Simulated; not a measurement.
# The (100) face of wurtzite AlN (16-atom slab): surface electronic structure, part 2 of 3

How far below the vacuum do the levels of the (100) face of wurtzite AlN (16-atom slab) lie, and where along the normal do they sit?

DFT, PBE, plane-wave PAW, scalar-relativistic; PAW set soft_1.

So far. Step 2 (The crystal that the slab is cut from): At this lattice the functional leaves a pressure of 3.6 GPa, which widens the bands against the functional's own equilibrium.

## 4. Layer-resolved bands, DOS and potential (continued)

The DOS has structure finer than the step of the table below, so its rows give means over 1 eV, whole bins alone (the curve runs from -17.1 to 7.11 eV). Peaks (eV: height): total -2.6: 11.1, -1.1: 15.2, -0.1: 14.6, 6.4: 10.9; N 2p -4.8: 6.55, -2.6: 8.45, -1.1: 13.2, -0.1: 12.6; Al 3p -12.2: 2.34, 3.9: 3.81, 5.5: 3.46, 6.4: 4.82; N 2s -12.8: 5.27, -12.2: 6.38, 6.4: 1.41; Al 3s -14.8: 0.696, -4.8: 1.40, 3.9: 0.766, 5.6: 0.694.

The DOS by E, zero at the valence-band maximum; means over each step; values in states/eV/cell:

| E (eV) | total | N 2p | Al 3p | N 2s | Al 3s |
| --- | --- | --- | --- | --- | --- |
| -16 | 0.00154 | 0 | 1.0e-4 | 7.7e-4 | 6.6e-4 |
| -15 | 1.82 | 0.0172 | 0.442 | 0.936 | 0.423 |
| -14 | 4.79 | 0.0421 | 1.35 | 2.87 | 0.506 |
| -13 | 6.02 | 0.0454 | 1.57 | 4.03 | 0.357 |
| -12 | 3.37 | 0.0507 | 0.826 | 2.31 | 0.179 |
| -11 | 0 | 0 | 0 | 0 | 0 |
| -10 | 0 | 0 | 0 | 0 | 0 |
| -9 | 0 | 0 | 0 | 0 | 0 |
| -8 | 0 | 0 | 0 | 0 | 0 |
| -7 | 0 | 0 | 0 | 0 | 0 |
| -6 | 1.98 | 1.23 | 0.377 | 0.0487 | 0.319 |
| -5 | 8.33 | 5.36 | 1.37 | 0.339 | 1.21 |
| -4 | 5.35 | 3.64 | 0.811 | 0.278 | 0.585 |
| -3 | 7.34 | 5.41 | 1.22 | 0.192 | 0.445 |
| -2 | 9.62 | 7.74 | 1.32 | 0.139 | 0.307 |
| -1 | 10.7 | 9.35 | 1.02 | 0.0597 | 0.152 |
| 0 | 4.65 | 4.04 | 0.404 | 0.0805 | 0.0309 |
| 1 | 0 | 0 | 0 | 0 | 0 |
| 2 | 0.00582 | 4.0e-4 | 0.00128 | 0.00138 | 0.00246 |
| 3 | 1.39 | 0.242 | 0.650 | 0.142 | 0.291 |
| 4 | 2.60 | 0.318 | 1.67 | 0.144 | 0.370 |
| 5 | 3.04 | 0.455 | 1.47 | 0.418 | 0.209 |
| 6 | 7.15 | 0.862 | 2.97 | 0.952 | 0.487 |

Sums over each group's atoms; a table of it gives point samples, which can step over narrow peaks. Table of DOS of the group by E, zero at the valence-band maximum; 7 of 20 lines; values in states/eV:

| E (eV) | other layers: N 2p | middle: N 2p | layer 2: N 2p | layer 3: N 2p | layer 1: N 2p | other layers: Al 3p | other layers: N 2s |
| --- | --- | --- | --- | --- | --- | --- | --- |
| -16 | 0 | 0 | 0 | 0 | 0 | 0 | 0 |
| -15 | 0.00579 | 0.00399 | 0.00169 | 0.00171 | 0.00240 | 0.138 | 0.330 |
| -14 | 0.0159 | 0.0131 | 0.00548 | 0.00524 | 0.00522 | 0.610 | 1.18 |
| -13 | 0.0139 | 0.00861 | 0.00469 | 0.00342 | 0.00575 | 0.448 | 1.25 |
| -12 | 0.0212 | 4.0e-4 | 0.00456 | 7.5e-4 | 0.0159 | 0.338 | 0.909 |
| -11 | 0 | 0 | 0 | 0 | 0 | 0 | 0 |
| -10 | 0 | 0 | 0 | 0 | 0 | 0 | 0 |
| -9 | 0 | 0 | 0 | 0 | 0 | 0 | 0 |
| -8 | 0 | 0 | 0 | 0 | 0 | 0 | 0 |
| -7 | 0 | 0 | 0 | 0 | 0 | 0 | 0 |
| -6 | 0.198 | 0.151 | 0.125 | 0.0525 | 0.0200 | 0.0640 | 0.00449 |
| -5 | 1.91 | 1.62 | 0.920 | 0.685 | 0.305 | 0.487 | 0.103 |
| -4 | 1.22 | 0.678 | 0.714 | 0.352 | 0.149 | 0.254 | 0.0999 |
| -3 | 1.64 | 1.27 | 0.919 | 0.454 | 0.265 | 0.411 | 0.0561 |
| -2 | 2.47 | 2.57 | 0.800 | 0.905 | 0.762 | 0.459 | 0.0650 |
| -1 | 4.63 | 2.70 | 0.996 | 1.94 | 1.70 | 0.483 | 0.0279 |
| 0 | 4.32 | 0.262 | 0.189 | 0.676 | 3.46 | 0.406 | 0.102 |
| 1 | 0 | 0 | 0 | 0 | 0 | 0 | 0 |
| 2 | 0 | 0 | 0 | 0 | 0 | 0 | 0 |
| 3 | 0.0951 | 0.0218 | 0.0432 | 0.0103 | 0.0416 | 0.233 | 0.0803 |
| 4 | 0.175 | 0.0747 | 0.0633 | 0.00634 | 0.105 | 1.35 | 0.0676 |
| 5 | 0.134 | 0.0614 | 0.0592 | 0.0225 | 0.0528 | 0.465 | 0.119 |
| 6 | 0.172 | 0.159 | 0.0480 | 0.0769 | 0.0471 | 0.707 | 0.236 |

This run's widths, added to any smearing of the DOS itself: Gaussian 0.3 eV, Lorentzian 0.05 eV plus 0.03 an eV of depth. The intensity by binding energy, zero at the valence-band maximum; values in % of the maximum within 13 eV:

| binding energy (eV) | 21.2 eV | 100 eV | 1486.7 eV | 5414.7 eV | 8047.8 eV |
| --- | --- | --- | --- | --- | --- |
| -1 | 0.809 | 0.906 | 0.306 | 0.266 | 0.267 |
| 0 | 61.7 | 68.0 | 12.1 | 7.29 | 6.81 |
| 1 | 94.9 | 94.9 | 15.6 | 8.68 | 8.12 |
| 2 | 63.7 | 65.5 | 16.7 | 13.4 | 13.4 |
| 3 | 41.0 | 44.3 | 15.8 | 14.9 | 15.3 |
| 4 | 30.4 | 35.3 | 19.3 | 20.7 | 21.6 |
| 5 | 44.3 | 51.1 | 31.4 | 36.3 | 38.7 |
| 6 | 8.73 | 10.1 | 6.43 | 7.55 | 8.08 |
| 7 | 0.883 | 1.27 | 1.08 | 1.16 | 1.21 |
| 8 | 0.399 | 0.837 | 0.993 | 1.03 | 1.04 |
| 9 | 0.238 | 0.880 | 1.32 | 1.35 | 1.36 |
| 10 | 0.161 | 1.31 | 2.26 | 2.28 | 2.29 |
| 11 | 0.117 | 3.10 | 5.66 | 5.67 | 5.67 |
| 12 | - | 31.9 | 56.5 | 56.1 | 56.0 |
| 13 | - | 47.8 | 98.0 | 98.2 | 98.3 |
| 14 | - | 36.4 | 73.4 | 75.0 | 75.5 |
| 15 | - | 14.5 | 30.8 | 33.0 | 33.7 |
| 16 | - | 2.27 | 4.69 | 4.94 | 5.02 |
| 17 | - | 0.941 | 1.87 | 1.94 | 1.96 |

Maxima picked by a test of local sharpness, so broad peaks and shoulders can be missing; peaks within 0.45 eV of a curve's cut are left out. Valence peaks, by row:

| photon energy (eV) | binding energy (eV) | height (% of the maximum within 13 eV) | main shell | its share (%) |
| --- | --- | --- | --- | --- |
| 21.2 | 4.82 | 46.07 | N 2p | 98.37 |
| 21.2 | 3.22 | 41.57 | N 2p | 99.03 |
| 21.2 | 2.47 | 60.16 | N 2p | 99.34 |
| 21.2 | 1.12 | 100 | N 2p | 99.71 |
| 21.2 | 0.1199 | 70.58 | N 2p | 99.78 |
| 100 | 12.37 | 51.87 | N 2s | 91.83 |
| 100 | 4.82 | 53.82 | N 2p | 80.49 |
| 100 | 3.22 | 45.95 | N 2p | 85.89 |
| 100 | 2.47 | 63.04 | N 2p | 90.03 |
| 100 | 1.12 | 100 | N 2p | 95.66 |
| 100 | 0.06986 | 77.5 | N 2p | 94.28 |
| 1487 | 12.82 | 100 | N 2s | 93.26 |
| 1487 | 4.82 | 32.97 | Al 3s | 51.81 |
| 1487 | 3.32 | 19.4 | Al 3s | 39.87 |
| 1487 | 2.57 | 18.93 | Al 3s | 32.82 |
| 1487 | 1.22 | 17.51 | N 2p | 56.77 |
| 1487 | 0.06986 | 13.67 | N 2p | 51.16 |
| 5415 | 12.87 | 100 | N 2s | 91.83 |
| 5415 | 4.82 | 37.56 | Al 3s | 70.13 |
| 5415 | 3.37 | 19.58 | Al 3s | 61.24 |
| 5415 | 2.57 | 16.51 | Al 3s | 58.01 |
| 5415 | 0.06986 | 8.211 | N 2s | 53.32 |
| 8048 | 12.87 | 100 | N 2s | 91.23 |
| 8048 | 4.87 | 39.85 | Al 3s | 74.45 |
| 8048 | 3.37 | 20.37 | Al 3s | 65.37 |
| 8048 | 2.57 | 16.83 | Al 3s | 63.23 |
| 8048 | 0.06986 | 7.659 | N 2s | 56.75 |

The planar mean, electrostatic potential oscillates, so the rows of the table below give means over windows of 1 Å about each position, cut where the curve ends. Its maxima inside the range that stand out by 2 % of the span (Å: eV): 8.2: 0.836, 11.0: 0.568, 13.8: 0.836. Its minima: 7.0: -7.17, 9.7: -6.86, 12.3: -6.86, 15.0: -7.17.

From the valence-band maximum. Table of planar mean, electrostatic potential by z; means over each step:

z (Å), planar mean, electrostatic potential (eV) and a bar from the least value:
```
        0       5.59 ##############################
        1       5.59 ##############################
        2       5.59 ##############################
        3       5.59 ##############################
        4       5.56 ##############################
        5       5.11 #############################
        6      -0.44 ###############
        7      -6.54 
        8      -1.39 #############
        9      -3.71 #######
       10      -5.28 ###
       11      -0.75 ##############
       12      -5.32 ###
       13      -3.62 #######
       14      -1.47 #############
       15      -6.54 
       16      -0.31 ###############
       17       5.13 #############################
       18       5.56 ##############################
       19       5.59 ##############################
       20       5.59 ##############################
       21       5.59 ##############################
```

The intensity has structure finer than the step of the table below, so its rows give means over 1 eV, whole bins alone (the curve runs from -17.1 to 1.41 eV). Peaks (eV: height): Al K-beta -13.1: 100.0, -5.0: 86.9, -2.4: 97.4; Al K-beta, E along x -12.9: 108, -5.1: 82.3, -2.3: 109; Al K-beta, E along y -13.0: 116, -4.9: 94.0, -1.4: 95.5; Al K-beta, E along z -13.5: 82.8, -5.1: 85.9, -2.6: 110; Al L2,3 -14.3: 39.8, -5.0: 100.0.

Shapes are the site's partial DOS without matrix elements, which overweights lines from ligand s bands. The intensity by emission energy less the core level's binding energy, zero at the valence-band maximum; means over each step; 7 of 9 lines; values in % of the unpolarised maximum:

| emission energy less the core level's binding energy (eV) | Al K-beta | Al K-beta, E along x | Al K-beta, E along y | Al K-beta, E along z | Al L2,3 | N K | N K, E along x |
| --- | --- | --- | --- | --- | --- | --- | --- |
| -16 | 10.4 | 11.1 | 11.0 | 9.22 | 5.05 | 0.0969 | 0.0941 |
| -15 | 38.8 | 41.6 | 40.4 | 34.6 | 29.6 | 0.244 | 0.226 |
| -14 | 83.2 | 93.7 | 83.2 | 72.6 | 38.8 | 0.441 | 0.418 |
| -13 | 97.6 | 106 | 112 | 74.7 | 30.1 | 0.549 | 0.387 |
| -12 | 57.9 | 72.6 | 64.9 | 36.2 | 15.0 | 0.515 | 0.340 |
| -11 | 13.5 | 16.9 | 14.7 | 8.93 | 2.01 | 0.237 | 0.227 |
| -10 | 5.80 | 6.71 | 6.28 | 4.42 | 0.915 | 0.273 | 0.284 |
| -9 | 4.18 | 4.58 | 4.45 | 3.52 | 0.718 | 0.388 | 0.413 |
| -8 | 4.42 | 4.59 | 4.64 | 4.02 | 0.841 | 0.644 | 0.697 |
| -7 | 7.85 | 7.76 | 8.40 | 7.39 | 1.86 | 1.54 | 1.72 |
| -6 | 37.4 | 36.5 | 39.3 | 36.4 | 31.0 | 14.6 | 17.5 |
| -5 | 82.7 | 78.1 | 88.1 | 82.0 | 92.8 | 44.1 | 44.7 |
| -4 | 71.2 | 66.1 | 75.2 | 72.4 | 53.7 | 37.6 | 40.4 |
| -3 | 86.8 | 90.3 | 71.7 | 98.3 | 37.4 | 50.0 | 56.1 |
| -2 | 96.5 | 105 | 84.0 | 100 | 27.4 | 73.5 | 79.5 |
| -1 | 74.5 | 69.1 | 75.2 | 79.3 | 13.8 | 83.9 | 82.7 |
| 0 | 33.8 | 23.3 | 23.4 | 54.6 | 3.29 | 39.7 | 24.3 |

Sums over each group's atoms; left-over states aren't shared out by site. Site centres, by row:

| group | element | shell | occupied states | centre of occupied part (eV) | centre up to the window's top (eV) |
| --- | --- | --- | --- | --- | --- |
| layer 1 | Al | 3s | 0.5857 | -7.113 | -1.788 |
| layer 1 | Al | 3p | 1.255 | -6.693 | 0.07004 |
| layer 1 | N | 2s | 1.432 | -11.4 | -9.038 |
| layer 1 | N | 2p | 4.6 | -1.549 | -1.03 |
| layer 2 | Al | 3s | 0.5538 | -7.139 | -5.052 |
| layer 2 | Al | 3p | 1.365 | -6.788 | -2.369 |
| layer 2 | N | 2s | 1.405 | -13.03 | -9.55 |
| layer 2 | N | 2p | 4.626 | -3.266 | -2.674 |
| layer 3 | N | 2s | 1.409 | -12.13 | -9.124 |
| layer 3 | N | 2p | 4.612 | -2.395 | -2.018 |
| layer 3 | Al | 3s | 0.5611 | -7.388 | -4.94 |
| layer 3 | Al | 3p | 1.374 | -7.431 | -2.031 |
| middle | Al | 3s | 1.118 | -7.274 | -5.162 |
| middle | Al | 3p | 2.728 | -7.278 | -2.026 |
| middle | N | 2s | 2.788 | -12.57 | -9.349 |
| middle | N | 2p | 9.244 | -2.764 | -2.312 |
| other layers | Al | 3s | 1.701 | -7.212 | -3.576 |
| other layers | Al | 3p | 3.994 | -6.979 | -1.266 |
| other layers | N | 2s | 4.246 | -12.18 | -9.241 |
| other layers | N | 2p | 13.84 | -2.405 | -1.906 |

Window up to 7.1 eV. Shell moments, by row:

| element | shell | occupied states an atom | centre of occupied part (eV) | rms width of occupied part (eV) | centre up to the window's top (eV) | rms width up to the window's top (eV) |
| --- | --- | --- | --- | --- | --- | --- |
| Al | 3s | 0.5649 | -7.227 | 4.727 | -3.918 | 6.824 |
| Al | 3p | 1.339 | -7.055 | 5.228 | -1.442 | 7.378 |
| N | 2s | 1.41 | -12.28 | 3.067 | -9.268 | 7.303 |
| N | 2p | 4.615 | -2.495 | 1.799 | -2.006 | 2.604 |

Recipe: projected DOS times atomic cross section and asymmetry factor (unpolarised light, 90° from the beam), occupied states only, Fermi edge at 300 K, a Lorentzian width of 0.05 eV growing by 0.03 eV per eV of binding energy, and a resolution of 0.3 eV. Each atom is damped by exp[−depth/(λ cos θ)], θ = 0° from the normal, λ from the universal curve. Curves are cut 10 eV under the photon energy, above any shell that the free atom's threshold puts out of reach, or at the lower edge of the window: 11.2 eV at 21.2 eV, 17.1 eV at 100 eV, 17.1 eV at 1486.7 eV, 17.1 eV at 5414.7 eV and 17.1 eV at 8047.8 eV. Matrix elements of the solid and inelastic losses aren't modelled, nor non-dipole terms, which matter above 3 keV.

How the area divides among the shells (%):

| shell | 21.2 eV | 100 eV | 1486.7 eV | 5414.7 eV | 8047.8 eV |
| --- | --- | --- | --- | --- | --- |
| Al 3s | 0.5 | 2.7 | 17.1 | 26.5 | 29.0 |
| Al 3p | 0.3 | 4.4 | 3.8 | 1.6 | 1.2 |
| N 2s | 0.0 | 29.3 | 70.8 | 69.9 | 68.5 |
| N 2p | 99.2 | 63.7 | 8.2 | 2.1 | 1.4 |

Cross sections used, in Mb an electron:

| shell | 21.2 eV | 100 eV | 1486.7 eV | 5414.7 eV | 8047.8 eV |
| --- | --- | --- | --- | --- | --- |
| Al 3s | 0.15 | 0.053 | 3.5e-4 | 1.3e-5 | 4.3e-6 |
| Al 3p | 0.070 | 0.040 | 4.0e-5 | 4.4e-7 | 1.0e-7 |
| N 2s | - | 0.23 | 5.8e-4 | 1.4e-5 | 4.1e-6 |
| N 2p | 3.1 | 0.17 | 2.8e-5 | 1.8e-7 | 3.6e-8 |

Regions along c: top from 13.7 to 19.5 Å, middle from 9.2 to 12.8 Å.

States with weight above 0.08 nearest the zero at X of the zone, within the window kept, -6.1 to 6.7 eV (levels that the program groups as degenerate share a row):

| E (eV) | weight, total | weight, top | weight, middle |
| --- | --- | --- | --- |
| -2.18 | 1.00 | 0.34 | 0.29 |
| -2.12 | 1.00 | 0.18 | 0.38 |
| -2.10 | 1.00 | 0.47 | 0.05 |
| -1.88 | 1.00 | 0.15 | 0.38 |
| -1.83 | 1.00 | 0.16 | 0.64 |
| -1.56 | 1.00 | 0.06 | 0.69 |
| -1.49 | 1.00 | 0.21 | 0.29 |
| -1.02 | 1.00 | 0.20 | 0.38 |
| -0.21 | 1.00 | 0.45 | 0.07 |
| -0.18 | 1.00 | 0.46 | 0.05 |

States with weight above 0.08 nearest the zero at Γ of the zone, within the window kept, -6.1 to 6.7 eV (levels that the program groups as degenerate share a row):

| E (eV) | weight, total | weight, top | weight, middle |
| --- | --- | --- | --- |
| -1.27 | 1.00 | 0.06 | 0.73 |
| -0.90 | 1.00 | 0.37 | 0.20 |
| -0.79 | 1.00 | 0.08 | 0.59 |
| -0.74 | 1.00 | 0.31 | 0.22 |
| -0.58 | 1.00 | 0.22 | 0.36 |
| -0.42 | 1.00 | 0.11 | 0.57 |
| -0.30 | 1.00 | 0.43 | 0.10 |
| -0.22 | 1.00 | 0.28 | 0.28 |
| -0.18 | 1.00 | 0.42 | 0.08 |
| -0.07 | 1.00 | 0.36 | 0.16 |

States with weight above 0.08 nearest the zero at Y of the zone, within the window kept, -6.1 to 6.7 eV (levels that the program groups as degenerate share a row):

| E (eV) | weight, total | weight, top | weight, middle |
| --- | --- | --- | --- |
| -3.27 | 2.00 | 0.55 | 0.54 |
| -2.15 | 2.00 | 0.90 | 0.14 |
| -1.93 | 2.00 | 0.46 | 0.87 |
| -1.63 | 2.00 | 0.17 | 1.23 |
| -1.44 | 2.00 | 0.10 | 1.56 |
| -1.41 | 2.00 | 0.69 | 0.43 |
| -0.99 | 2.00 | 0.23 | 1.00 |
| -0.45 | 2.00 | 0.78 | 0.26 |
| -0.20 | 2.00 | 0.71 | 0.32 |
| 3.32 | 2.00 | 0.94 | 0.04 |

States with weight above 0.08 nearest the zero at S of the zone, within the window kept, -6.1 to 6.7 eV (levels that the program groups as degenerate share a row):

| E (eV) | weight, total | weight, top | weight, middle |
| --- | --- | --- | --- |
| -5.13 | 2.00 | 0.80 | 0.28 |
| -2.94 | 2.00 | 0.63 | 0.44 |
| -2.62 | 2.00 | 0.15 | 1.27 |
| -1.91 | 2.00 | 0.43 | 0.63 |
| -1.58 | 2.00 | 0.20 | 1.42 |
| -1.58 | 2.00 | 0.83 | 0.16 |
| -1.18 | 2.00 | 0.13 | 1.00 |
| -1.13 | 2.00 | 0.78 | 0.38 |
| -0.01 | 2.00 | 0.89 | 0.15 |
| 3.94 | 2.00 | 0.78 | 0.19 |

The largest force component on a free atom is 0.023 eV/Å, so the atoms are at rest for these settings too.

## 5. Z+1 stand-in on atom 3

System of this step: Al16N15O. The cell holds 32 atoms: 16 Al, 1 O and 15 N. Cell: a = 6.226 Å, b = 4.981 Å, c = 21.986 Å, α = 90.0°, β = 90.0°, γ = 90.0°. It derives from AlN. Regions: L1, 4 atoms (1 O, 1 N and 2 Al); L2, 4 atoms (2 N and 2 Al); L3, 4 atoms (2 Al and 2 N); mid, 8 atoms (4 Al and 4 N); rest, 12 atoms (6 Al and 6 N). Vacuum lies along c.

An atom with a screened core hole acts much like the next element, so total energies with that element on different sites give core-level shifts. The cell is repeated 2×1×1 to part the stand-in from its images.

File input.yaml:

```yaml
crystal:
  lattice:
    - [6.226, 0.0, 0.0]
    - [0.0, 4.981, 0.0]
    - [0.0, 0.0, 21.98645694]
  atoms:
    - { symbol: Al, position: [0.5, 0.4777008099, 0.6950329059] }
    - { symbol: Al, position: [1.0, 0.4777008099, 0.6950329059] }
    - { symbol: O, position: [0.5, 0.1245307879, 0.7042487641] }
    - { symbol: "N", position: [1.0, 0.1245307879, 0.7042487641] }
    - { symbol: Al, position: [0.25, 0.0101033215, 0.668031115] }
    - { symbol: Al, position: [0.75, 0.0101033215, 0.668031115] }
    - { symbol: "N", position: [0.25, 0.6270899344, 0.6654828157] }
    - { symbol: "N", position: [0.75, 0.6270899344, 0.6654828157] }
    - { symbol: "N", position: [0.25, 0.12, 0.581745385] }
    - { symbol: "N", position: [0.75, 0.12, 0.581745385] }
    - { symbol: Al, position: [0.25, 0.5, 0.581745385] }
    - { symbol: Al, position: [0.75, 0.5, 0.581745385] }
    - { symbol: Al, position: [0.5, 0.0, 0.540872693] }
    - { symbol: Al, position: [1.0, 0.0, 0.540872693] }
    - { symbol: "N", position: [0.5, 0.62, 0.540872693] }
    - { symbol: "N", position: [1.0, 0.62, 0.540872693] }
    - { symbol: Al, position: [0.5, 0.5, 0.459127307] }
    - { symbol: Al, position: [1.0, 0.5, 0.459127307] }
    - { symbol: "N", position: [0.5, 0.12, 0.459127307] }
    - { symbol: "N", position: [1.0, 0.12, 0.459127307] }
    - { symbol: Al, position: [0.25, 0.0, 0.418254615] }
    - { symbol: Al, position: [0.75, 0.0, 0.418254615] }
    - { symbol: "N", position: [0.25, 0.62, 0.418254615] }
    - { symbol: "N", position: [0.75, 0.62, 0.418254615] }
    - { symbol: Al, position: [0.25, 0.5101033215, 0.331968885] }
    - { symbol: Al, position: [0.75, 0.5101033215, 0.331968885] }
    - { symbol: "N", position: [0.25, 0.1270899344, 0.3345171843] }
    - { symbol: "N", position: [0.75, 0.1270899344, 0.3345171843] }
    - { symbol: "N", position: [0.5, 0.6245307879, 0.2957512359] }
    - { symbol: "N", position: [1.0, 0.6245307879, 0.2957512359] }
    - { symbol: Al, position: [0.5, -0.0222991901, 0.3049670941] }
    - { symbol: Al, position: [1.0, -0.0222991901, 0.3049670941] }
kpoints:
  mp_grid: { grid: [4, 6, 1] }
scf:
  occupations: { method: fermi_dirac, width: 0.02 }
  n_extra_bands: 15
hamiltonian:
  xc: pbe
  pseudopotentials: { kind: paw, paw: { folder: soft_1 } }
output:
  forces: true
  write_potential: true
  volumetric_format: []
efield:
  axis: 3
  dipole_correction: true
```

Command:

```console
$ dft run input.yaml --threads 4 --pin off --max-ram 14336MiB --backend cpu --events-out ev --progress --plain --runs-dir out
```

Wall time 62 s (4 threads of Intel Xeon at 2.50GHz (Skylake/Cascade Lake), shared host); peak memory 1.6 GiB; 3.8 min of CPU time.

This run has no spin polarisation although its electron count is odd.

Numbers from this step:

- free energy: -14962.5895 eV
- energy at zero smearing: -14962.5882 eV
- smearing term TS: 0.002747 eV
- Fermi energy: 3.615 eV
- symmetry operations: 2

## 6. Z+1 stand-in on atom 1

A single point: the atoms stay put, and the electrons are solved self-consistently.

System of this step: Al15SiN16. The cell holds 32 atoms: 1 Si, 15 Al and 16 N. Cell: a = 6.226 Å, b = 4.981 Å, c = 21.986 Å, α = 90.0°, β = 90.0°, γ = 90.0°. It derives from AlN. Regions: L1, 4 atoms (2 N, 1 Si and 1 Al); L2, 4 atoms (2 N and 2 Al); L3, 4 atoms (2 Al and 2 N); mid, 8 atoms (4 Al and 4 N); rest, 12 atoms (6 Al and 6 N). Vacuum lies along c.

The same swap on atom 1.

Changes to input.yaml since step 5:

```diff
@@ -6,5 +6,5 @@
   atoms:
-    - { symbol: Al, position: [0.5, 0.4777008099, 0.6950329059] }
+    - { symbol: Si, position: [0.5, 0.4777008099, 0.6950329059] }
     - { symbol: Al, position: [1.0, 0.4777008099, 0.6950329059] }
-    - { symbol: O, position: [0.5, 0.1245307879, 0.7042487641] }
+    - { symbol: "N", position: [0.5, 0.1245307879, 0.7042487641] }
     - { symbol: "N", position: [1.0, 0.1245307879, 0.7042487641] }
```

Run time: 65 s. Hardware: 4 threads; peak memory 1.6 GiB.

Numbers from this step:

```
free energy             : -14876.2422 eV
energy at zero smearing : -14876.2381 eV
smearing term TS        : 0.008277 eV
Fermi energy            : 3.214 eV
```

## 7. Z+1 stand-in on atom 7

System of this step: Al16N15O. The cell holds 32 atoms: 16 Al, 15 N and 1 O. Cell: a = 6.226 Å, b = 4.981 Å, c = 21.986 Å, α = 90.0°, β = 90.0°, γ = 90.0°. It derives from AlN. Regions: L1, 4 atoms (2 N and 2 Al); L2, 4 atoms (1 O, 1 N and 2 Al); L3, 4 atoms (2 Al and 2 N); mid, 8 atoms (4 Al and 4 N); rest, 12 atoms (6 Al and 6 N). Vacuum lies along c.

The same swap on atom 7.

Changes to input.yaml since step 6:

```diff
@@ -6,3 +6,3 @@
   atoms:
-    - { symbol: Si, position: [0.5, 0.4777008099, 0.6950329059] }
+    - { symbol: Al, position: [0.5, 0.4777008099, 0.6950329059] }
     - { symbol: Al, position: [1.0, 0.4777008099, 0.6950329059] }
@@ -12,3 +12,3 @@
     - { symbol: Al, position: [0.75, 0.0101033215, 0.668031115] }
-    - { symbol: "N", position: [0.25, 0.6270899344, 0.6654828157] }
+    - { symbol: O, position: [0.25, 0.6270899344, 0.6654828157] }
     - { symbol: "N", position: [0.75, 0.6270899344, 0.6654828157] }
```

It took 58 s on 4 threads; peak memory 1.6 GiB; 3.6 min of CPU time.

Numbers from this step:

* free energy: -14961.3146 eV
* energy at zero smearing: -14961.3134 eV
* smearing term TS: 0.002468 eV
* Fermi energy: 3.502 eV

(Continued in part 3 of 3.)

[Logs are printed without paths, hosts, clocks, repeated set-up lines and the standing remarks that a program may print on its own settings, such as how far it seeks lower states.]

[Hosts, paths, dates, database ids (printed as entryN), source tags and the programs' standing remarks are cut or masked in the printed files.]

[Maps of the electrostatic potential energy from the program leave out the sawtooth potential of an applied field or a dipole correction, so their vacuum need not be flat; work functions include it.]
